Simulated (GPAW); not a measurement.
## NaC: what the settings do to the optical spectrum

Aim: to see which settings the spectrum of NaC depends on, and what each costs. The cell comes from an older database entry, whose edges can differ from later determinations, mostly by under a per cent.

Method: DFT, RPBE, plane-wave PAW (GPAW data sets), scalar-relativistic, RPA, optical limit, in GPAW 26.7.0.

Report form: the programs' logs are mostly left out.

## 1. Set-up

Symmetry: Immm, No. 71, orthorhombic system. The conventional cell has a = 4.189 Å, b = 5.386 Å, c = 6.401 Å, α = 90.00°, β = 90.00°, γ = 90.00°. Nearest to Na lie 6 C at 2.61 to 2.72 Å. Nearest to C lie 1 C at 1.20 Å and 6 Na at 2.61 to 2.72 Å. Farther neighbours are not listed.

## 2. Ground state

The self-consistent density comes first; it also tells whether there is a gap, which decides the occupations and the need for a Drude term.

This step: DFT, RPBE, plane-wave PAW (GPAW data sets), scalar-relativistic, ground state (GPAW 26.7.0).

The input, gs.py:

```python
from ase import Atoms
from ase.dft.bandgap import bandgap
from gpaw import GPAW, PW, FermiDirac

atoms = Atoms(['Na', 'Na', 'C', 'C'],
              cell=[[-2.09465000, 2.69310000, 3.20035000],
                    [2.09465000, -2.69310000, 3.20035000],
                    [2.09465000, 2.69310000, -3.20035000]],
              scaled_positions=[[0.24460000, 0.24460000, 0.00000000],
                                [0.75540000, 0.75540000, 0.00000000],
                                [0.38860000, 0.00000000, 0.38860000],
                                [0.61140000, 0.00000000, 0.61140000]],
              pbc=[True, True, True])
atoms.calc = GPAW(mode=PW(500), xc='RPBE', kpts={'size': (7, 7, 7), 'gamma': True},
                  occupations=FermiDirac(0.05), maxiter=150, txt='gs.txt')
print('energy (eV)', atoms.get_potential_energy())
print('Fermi level (eV)', atoms.calc.get_fermi_level())
print('valence electrons', atoms.calc.get_number_of_electrons())
print('gap (eV)', bandgap(atoms.calc, output=None)[0])
print('direct gap (eV)', bandgap(atoms.calc, direct=True, output=None)[0])
atoms.calc.write('gs.gpw')
```

Run with:

```
OMP_NUM_THREADS=1 python gs.py
```

Elapsed: 31 s, on 1 thread of Arm Neoverse V2, shared host; peak memory 0.2 GiB.

Numbers from this step:

```
energy                 : -19.08 eV
Fermi energy           : 1.724 eV
gap on the k-mesh      : 3.953 eV
direct gap on the mesh : 3.990 eV
electrons              : 22
```

There is a gap, 3.95 eV on this mesh (points off the mesh can give less), so no carriers' term is needed.

## 3. Bands for the response

The response needs many more empty bands than the density does.

This step: DFT, RPBE, plane-wave PAW (GPAW data sets), scalar-relativistic, bands at fixed density (GPAW 26.7.0).

The input, nscf.py:

```python
from ase.dft.bandgap import bandgap
from gpaw import GPAW, FermiDirac

calc = GPAW('gs.gpw').fixed_density(kpts={'size': (8, 8, 8), 'gamma': True}, nbands=52, convergence={'bands': 46},
                                    occupations=FermiDirac(0.001), txt='nscf.txt')
print('gap (eV)', bandgap(calc, output=None)[0])
print('direct gap (eV)', bandgap(calc, direct=True, output=None)[0])
print('top band over the Fermi level (eV)', min(calc.get_eigenvalues(kpt=k)[45] for k in range(len(calc.get_ibz_k_points()))) - calc.get_fermi_level())
calc.write('full.gpw', mode='all')
```

Run with:

```
OMP_NUM_THREADS=1 python nscf.py
```

It took 2.8 min on 1 thread; peak memory 0.34 GiB.

Read-outs, printed or worked out from the files:

- gap on the k-mesh: 3.823 eV
- direct gap on the mesh: 3.852 eV

## 4. Dielectric function, RPA

Local fields let the induced charge screen the field inside the cell, which as a rule lowers ε, most along directions where the density is uneven.

This step: DFT, RPBE, plane-wave PAW (GPAW data sets), scalar-relativistic, RPA, optical limit (GPAW 26.7.0).

The input, df.py:

```python
from gpaw.response.df import DielectricFunction

df = DielectricFunction('full.gpw', frequencies={'type': 'nonlinear', 'domega0': 0.03, 'omega2': 8},
                        ecut=30,
                        eta=0.15,
                        nbands=46,
                        txt='df.txt')
for direction in ['x', 'y', 'z']:
    df.get_dielectric_function(xc='RPA', direction=direction, filename=f'df_{direction}.csv')
```

Run with:

```
OMP_NUM_THREADS=1 python df.py
```

Elapsed: 23 s, on 1 thread; peak memory 0.24 GiB.

Numbers from this step:

* electronic dielectric constant ε∞, mean over x, y and z (by symmetry where fewer were run): 2.303
* centre of weight of the strongest loss peak in the window: 13.25 eV

The Im ε has structure finer than the step of the table below, so its rows give means over 1 eV, whole bins alone (the curve runs from 0 to 19.9 eV). Peaks (eV: height): E ∥ x 7.3: 2.45, 9.1: 2.42; E ∥ y 7.4: 4.60; E ∥ z 6.8: 1.97, 9.1: 2.48.

Sum at mesh points, not converged in k; values under the direct gap are tails of Lorentzian lines. Im ε against photon energy; means over each step:

| photon energy (eV) | E ∥ x | E ∥ y | E ∥ z |
| --- | --- | --- | --- |
| 1 | 0.00505 | 0.00830 | 0.00587 |
| 2 | 0.0115 | 0.0193 | 0.0138 |
| 3 | 0.0228 | 0.0401 | 0.0302 |
| 4 | 0.0696 | 0.150 | 0.162 |
| 5 | 0.354 | 0.718 | 0.606 |
| 6 | 1.04 | 2.08 | 1.50 |
| 7 | 2.04 | 3.62 | 1.73 |
| 8 | 1.84 | 3.45 | 1.42 |
| 9 | 2.23 | 1.99 | 2.17 |
| 10 | 1.89 | 1.65 | 1.89 |
| 11 | 1.37 | 1.52 | 1.24 |
| 12 | 1.11 | 0.892 | 0.912 |
| 13 | 0.724 | 0.489 | 0.811 |
| 14 | 0.405 | 0.359 | 0.494 |
| 15 | 0.358 | 0.288 | 0.376 |
| 16 | 0.322 | 0.258 | 0.369 |
| 17 | 0.245 | 0.296 | 0.406 |
| 18 | 0.309 | 0.525 | 0.350 |
| 19 | 0.421 | 0.566 | 0.359 |

## 5. Long-range kernel, α = 0.5 with scissors of 1.5 eV

A model kernel that shifts strength to the edge, as excitons do.

This step: DFT, RPBE, plane-wave PAW (GPAW data sets), scalar-relativistic, linear-response TDDFT with the long-range kernel, α = 0.5, optical limit (GPAW 26.7.0).

The input, df.py:

```python
from gpaw.response.df import DielectricFunction

df = DielectricFunction('full.gpw', frequencies={'type': 'nonlinear', 'domega0': 0.03, 'omega2': 8},
                        ecut=30,
                        eta=0.15,
                        nbands=46,
                        eshift=1.5,
                        txt='df.txt')
for direction in ['x']:
    df.get_dielectric_function(xc='LR0.5', direction=direction, filename=f'df_{direction}.csv')
```

Run with:

```
OMP_NUM_THREADS=1 python df.py
```

Run time: 23 s. Hardware: 1 thread; peak memory 0.23 GiB.

Read-outs, printed or worked out from the files:

```
electronic dielectric constant ε∞ along x                 : 2.055
centre of weight of the strongest loss peak in the window : 14.75 eV
```

The runs together. Im ε against photon energy; read off at these points:

| photon energy (eV) | base run | long-range kernel, α = 0.5 with scissors of 1.5 eV |
| --- | --- | --- |
| 0.00 | 0 | 0 |
| 0.50 | 0.00243 | 0.00155 |
| 1.00 | 0.00500 | 0.00315 |
| 1.50 | 0.00790 | 0.00489 |
| 2.00 | 0.0114 | 0.00683 |
| 2.50 | 0.0158 | 0.00910 |
| 3.00 | 0.0221 | 0.0118 |
| 3.50 | 0.0325 | 0.0154 |
| 4.00 | 0.0661 | 0.0201 |
| 4.50 | 0.135 | 0.0269 |
| 5.00 | 0.248 | 0.0386 |
| 5.50 | 0.743 | 0.0771 |
| 6.00 | 1.08 | 0.157 |
| 6.50 | 1.50 | 0.295 |
| 7.00 | 2.05 | 0.883 |
| 7.32 | 2.44 | 1.02 |
| 7.50 | 2.26 | 1.29 |
| 8.00 | 1.78 | 1.80 |
| 8.50 | 1.85 | 2.38 |
| 8.83 | 2.22 | 2.73 |
| 9.00 | 2.39 | 2.44 |
| 9.09 | 2.41 | 2.28 |
| 9.50 | 2.25 | 1.90 |
| 10.00 | 1.70 | 2.04 |
| 10.38 | 1.97 | 2.40 |
| 10.50 | 1.89 | 2.51 |
| 11.00 | 1.24 | 2.24 |
| 11.50 | 1.14 | 1.72 |
| 12.00 | 1.10 | 1.84 |
| 12.50 | 1.04 | 1.19 |
| 13.00 | 0.666 | 1.10 |
| 13.50 | 0.453 | 1.07 |
| 14.00 | 0.398 | 0.994 |
| 14.50 | 0.375 | 0.633 |
| 15.00 | 0.357 | 0.439 |
| 15.50 | 0.375 | 0.390 |
| 16.00 | 0.307 | 0.370 |
| 16.50 | 0.273 | 0.354 |
| 17.00 | 0.231 | 0.373 |
| 17.50 | 0.254 | 0.304 |
| 18.00 | 0.311 | 0.274 |
| 18.50 | 0.325 | 0.234 |
| 19.00 | 0.427 | 0.262 |
| 19.50 | 0.503 | 0.320 |

ε∞ along x goes from 2.16 to 2.05 and the centre of weight of the strongest loss peak goes from 13.3 to 14.8 eV, at about the same cost with the bands' step included (this step alone took 23 s, against 23 s). Kernel and scissors change together here, so their effects are mixed. The two runs hold different numbers of directions, so their times don't compare closely.

## 6. Fewer bands

Against step 4, at the same geometry, the band count changes.

How many empty bands does the window need?

This step: DFT, RPBE, plane-wave PAW (GPAW data sets), scalar-relativistic, RPA, optical limit (GPAW 26.7.0).

The input, df.py:

```python
from gpaw.response.df import DielectricFunction

df = DielectricFunction('full.gpw', frequencies={'type': 'nonlinear', 'domega0': 0.03, 'omega2': 8},
                        ecut=30,
                        eta=0.15,
                        nbands=22,
                        txt='df.txt')
for direction in ['x']:
    df.get_dielectric_function(xc='RPA', direction=direction, filename=f'df_{direction}.csv')
```

Run with:

```
OMP_NUM_THREADS=1 python df.py
```

The job ended after 12 s (1 thread; peak memory 0.23 GiB).

Numbers from this step:

| Property | Result |
| --- | --- |
| electronic dielectric constant ε∞ along x | 2.119 |

The runs together. Table of Im ε by photon energy; read off at these points:

| photon energy (eV) | base run | fewer bands |
| --- | --- | --- |
| 0.00 | 0 | 0 |
| 0.50 | 0.00243 | 0.00244 |
| 1.00 | 0.00500 | 0.00503 |
| 1.50 | 0.00790 | 0.00795 |
| 2.00 | 0.0114 | 0.0114 |
| 2.50 | 0.0158 | 0.0159 |
| 3.00 | 0.0221 | 0.0222 |
| 3.50 | 0.0325 | 0.0326 |
| 4.00 | 0.0661 | 0.0663 |
| 4.50 | 0.135 | 0.135 |
| 5.00 | 0.248 | 0.249 |
| 5.50 | 0.743 | 0.742 |
| 6.00 | 1.08 | 1.07 |
| 6.50 | 1.50 | 1.49 |
| 7.00 | 2.05 | 2.02 |
| 7.32 | 2.44 | 2.38 |
| 7.38 | 2.44 | 2.40 |
| 7.50 | 2.26 | 2.23 |
| 8.00 | 1.78 | 1.78 |
| 8.50 | 1.85 | 1.81 |
| 9.00 | 2.39 | 2.35 |
| 9.09 | 2.41 | 2.38 |
| 9.50 | 2.25 | 2.22 |
| 10.00 | 1.70 | 1.65 |
| 10.38 | 1.97 | 2.02 |
| 10.50 | 1.89 | 2.07 |
| 11.00 | 1.24 | - |
| 11.50 | 1.14 | - |
| 12.00 | 1.10 | - |
| 12.50 | 1.04 | - |
| 13.00 | 0.666 | - |
| 13.50 | 0.453 | - |
| 14.00 | 0.398 | - |
| 14.50 | 0.375 | - |
| 15.00 | 0.357 | - |
| 15.50 | 0.375 | - |
| 16.00 | 0.307 | - |
| 16.50 | 0.273 | - |
| 17.00 | 0.231 | - |
| 17.50 | 0.254 | - |
| 18.00 | 0.311 | - |
| 18.50 | 0.325 | - |
| 19.00 | 0.427 | - |
| 19.50 | 0.503 | - |

ε∞ along x goes from 2.16 to 2.12, at about the same cost with the bands' step included (this step alone took 12 s, against 23 s). The two runs hold different numbers of directions, so their times don't compare closely.

## 7. Scissors of 1 eV

A scissors shift moves all empty bands up rigidly, as a cheap stand-in for the quasiparticle correction.

df.py, as its differences from that of step 6:

```diff
@@ -5,3 +5,4 @@
                         eta=0.15,
-                        nbands=22,
+                        nbands=46,
+                        eshift=1,
                         txt='df.txt')
```

Run with:

```
OMP_NUM_THREADS=1 python df.py
```

It took 24 s on 1 thread; peak memory 0.24 GiB.

Read-outs, printed or worked out from the files:

- electronic dielectric constant ε∞ along x: 2.052
- centre of weight of the strongest loss peak in the window: 14.32 eV

The runs together. Im ε against photon energy; read off at these points:

| photon energy (eV) | base run | scissors of 1 eV |
| --- | --- | --- |
| 0.00 | 0 | 0 |
| 0.50 | 0.00243 | 0.00167 |
| 1.00 | 0.00500 | 0.00341 |
| 1.50 | 0.00790 | 0.00531 |
| 2.00 | 0.0114 | 0.00747 |
| 2.50 | 0.0158 | 0.0100 |
| 3.00 | 0.0221 | 0.0132 |
| 3.50 | 0.0325 | 0.0175 |
| 4.00 | 0.0661 | 0.0236 |
| 4.50 | 0.135 | 0.0338 |
| 5.00 | 0.248 | 0.0673 |
| 5.50 | 0.743 | 0.136 |
| 6.00 | 1.08 | 0.250 |
| 6.50 | 1.50 | 0.745 |
| 7.00 | 2.05 | 1.08 |
| 7.32 | 2.44 | 1.23 |
| 7.50 | 2.26 | 1.50 |
| 8.00 | 1.78 | 2.06 |
| 8.33 | 1.64 | 2.45 |
| 8.50 | 1.85 | 2.27 |
| 9.00 | 2.39 | 1.79 |
| 9.09 | 2.41 | 1.70 |
| 9.50 | 2.25 | 1.85 |
| 10.00 | 1.70 | 2.39 |
| 10.38 | 1.97 | 2.31 |
| 10.50 | 1.89 | 2.26 |
| 11.00 | 1.24 | 1.71 |
| 11.50 | 1.14 | 1.92 |
| 12.00 | 1.10 | 1.26 |
| 12.50 | 1.04 | 1.15 |
| 13.00 | 0.666 | 1.12 |
| 13.50 | 0.453 | 1.05 |
| 14.00 | 0.398 | 0.680 |
| 14.50 | 0.375 | 0.460 |
| 15.00 | 0.357 | 0.406 |
| 15.50 | 0.375 | 0.380 |
| 16.00 | 0.307 | 0.362 |
| 16.50 | 0.273 | 0.379 |
| 17.00 | 0.231 | 0.311 |
| 17.50 | 0.254 | 0.275 |
| 18.00 | 0.311 | 0.235 |
| 18.50 | 0.325 | 0.257 |
| 19.00 | 0.427 | 0.314 |
| 19.50 | 0.503 | 0.331 |

ε∞ along x goes from 2.16 to 2.05 and the centre of weight of the strongest loss peak goes from 13.3 to 14.3 eV, at about the same cost with the bands' step included (this step alone took 24 s, against 23 s). The two runs hold different numbers of directions, so their times don't compare closely.

## 8. The ladder

Times include the step that made the bands; memory is that of the last step alone.

Times are for 1 thread of Arm Neoverse V2, shared host. The runs compared:

| no. | run | electronic dielectric constant ε∞ along x | time | memory (GiB) |
| --- | --- | --- | --- | --- |
| 1 | dielectric function, RPA | 2.158 | 3.2 min | 0.24 |
| 2 | long-range kernel, α = 0.5 with scissors of 1.5 eV | 2.055 | 3.2 min | 0.23 |
| 3 | fewer bands | 2.119 | 3 min | 0.23 |
| 4 | scissors of 1 eV | 2.052 | 3.3 min | 0.24 |

## 9. Summary of results

| Property | Result |
| --- | --- |
| electronic dielectric constant ε∞, mean over x, y and z (by symmetry where fewer were run) (RPA) | 2.30 |
| centre of weight of the strongest loss peak in the window, first axis | 13.3 eV |

What this shows: ε∞ moves most in “scissors of 1 eV, E ∥ x” (-5 %), “long-range kernel, α = 0.5 with scissors of 1.5 eV, E ∥ x” (-5 %) and “fewer bands, E ∥ x” (-2 %). On the mesh the gap is 3.82 eV and the least direct gap 3.85 eV. Across the runs of step 8 the electronic dielectric constant ε∞ along x runs from 2.05 (scissors of 1 eV) to 2.16 (dielectric function, RPA). In the base spectrum excitons and phonon-assisted transitions are missing; RPBE gaps are as a rule too small, which pulls the onset down and ε∞ up. Long-range and bootstrap kernels model the attraction of electron and hole only roughly. In the base run the sum runs over mesh points 0.24 Å⁻¹ apart with no interpolation, so peaks are partly noise of the mesh and static values carry its error.

[Machine, clock and banner lines and Python warnings are left out of the logs.]

[Logs are printed without paths, hosts, clocks, repeated set-up lines and the standing remarks that a program may print on its own settings, such as how far it seeks lower states.]

[Hosts, paths, dates, database ids (printed as entryN), source tags and the programs' standing remarks are cut or masked in the printed files.]
